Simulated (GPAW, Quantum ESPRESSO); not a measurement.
The Cl K edge of atom 2 in RbCl (Pm-3m), with 8 Rb at 3.24 Å (cubic, site symmetry m-3m), was computed in 2 ways: full core hole (charged cell) and no core hole. Program and functional: Quantum ESPRESSO XSpectra, LDA, Lorentzian half width 0.32 eV up to 4 eV, rising linearly to 2.5 eV at 25 eV; cells of 2 and 8 atoms (the run without a hole in the smaller).

Each run is counted from its own lowest empty level or Fermi level and scaled to a mean of 1 over its first 20 eV. (XSpectra's own axis starts at xe0, in the gap; it has been shifted.)

```
E (eV)  run 1  run 2
  -2.0   0.04   0.04
  -1.5   0.05   0.04
  -1.0   0.06   0.05
  -0.5   0.08   0.07
   0.0   0.11   0.09
   0.5   0.20   0.16
   1.0   0.32   0.33
   1.5   0.69   0.58
   2.0   1.18   0.85
   2.5   1.37   1.05
   3.0   1.60   1.10
   3.5   1.48   1.25
   4.0   1.63   1.50
   4.5   1.76   1.94
   5.0   1.76   2.22
   5.5   1.63   2.07
   6.0   1.42   1.68
   6.5   1.12   1.35
   7.0   0.89   1.10
   7.5   0.73   0.91
   8.0   0.66   0.80
   8.5   0.68   0.77
   9.0   0.72   0.79
   9.5   0.76   0.83
  10.0   0.75   0.83
  10.5   0.71   0.80
  11.0   0.69   0.78
  11.5   0.71   0.79
  12.0   0.75   0.80
  12.5   0.80   0.80
  13.0   0.84   0.80
  13.5   0.87   0.82
  14.0   0.90   0.85
  14.5   0.93   0.88
  15.0   0.96   0.91
  15.5   0.99   0.94
  16.0   1.02   0.96
  16.5   1.06   0.98
  17.0   1.10   1.00
  17.5   1.14   1.03
  18.0   1.16   1.06
  18.5   1.16   1.07
  19.0   1.13   1.07
  19.5   1.10   1.06
  20.0   1.06   1.04
  20.5   1.02   1.01
  21.0   0.99   0.99
  21.5   0.97   0.97
  22.0   0.95   0.95
  22.5   0.95   0.94
  23.0   0.96   0.94
  23.5   0.98   0.93
  24.0   1.00   0.94
  24.5   1.02   0.95
  25.0   1.03   0.96
  25.5   1.03   0.97
  26.0   1.03   0.98
  26.5   1.02   0.99
  27.0   1.00   0.98
  27.5   0.99   0.97
  28.0   0.97   0.96
  28.5   0.96   0.96
  29.0   0.96   0.95
  29.5   0.96   0.95
  30.0   0.96   0.95
  30.5   0.96   0.95
  31.0   0.96   0.95
  31.5   0.96   0.95
  32.0   0.98   0.94
```

Question: Which run is which?

Run 1: full core hole (charged cell) (area from −2 to 6 eV 7.3, main maxima 3.0 eV (1.61), 4.8 eV (1.78), 9.7 eV (0.76) and 18.2 eV (1.16)). Run 2: no core hole (area from −2 to 6 eV 7.1, main maxima 5.1 eV (2.22), 9.8 eV (0.83) and 18.7 eV (1.07)). With each curve scaled to its own mean, the area from −2 to 6 eV with the hole is 7.3 against 7.1, and the centre of weight from −1 to 20 eV moves by +0.1 eV (first and strongest maxima below 20 eV: 5.1 eV (2.22), 9.8 eV (0.83) and 18.7 eV (1.07) without the hole, 3.0 eV (1.61), 4.8 eV (1.78) and 18.2 eV (1.16) with it); the shape changes all the same, by 16 % r.m.s.

Measured cost of this study's runs, whether or not they are used above (LDA, RbCl, cutoff 51 Ry), on shared hosts:

| program | run | atoms | k-mesh | core hole | hardware | wall time |
| --- | --- | --- | --- | --- | --- | --- |
| Quantum ESPRESSO's pw.x | SCF | 2 | 7×7×7 | – | 4 MPI ranks of Arm Neoverse V2 | 2.9 s |
| Quantum ESPRESSO's xspectra.x | a stored spectrum broadened anew | 2 | 6×6×6 | – | 1 thread of Arm Neoverse V2 | 2 s |
| Quantum ESPRESSO's pw.x | SCF | 8 | 4×4×4 | FCH | 4 MPI ranks of Arm Neoverse V2 | 15 s |
| Quantum ESPRESSO's xspectra.x | a stored spectrum broadened anew | 8 | 4×4×4 | FCH | 1 thread of Arm Neoverse V2 | 1.1 s |

Each time is that of one step. Some steps read the files of earlier runs, which need not all be listed here.

[Banner, clock and machine lines of the logs are left out without a mark of their own.]

[Logs are printed without paths, hosts, clocks, repeated set-up lines and the standing remarks that a program may print on its own settings, such as how far it seeks lower states.]

[Hosts, paths, dates, database ids (printed as entryN), source tags and the programs' standing remarks are cut or masked in the printed files.]

[Lists of maxima count a maximum above −3 eV only where it reaches 4 % of the highest in the window and stands out from its surroundings by 2 % of it (1.5 % where it reaches 55 %); shoulders and weaker maxima are passed over, and of the rest the first, up to two pre-edge ones and the few strongest are named.]

[This study's Quantum ESPRESSO runs used version 7.5.]
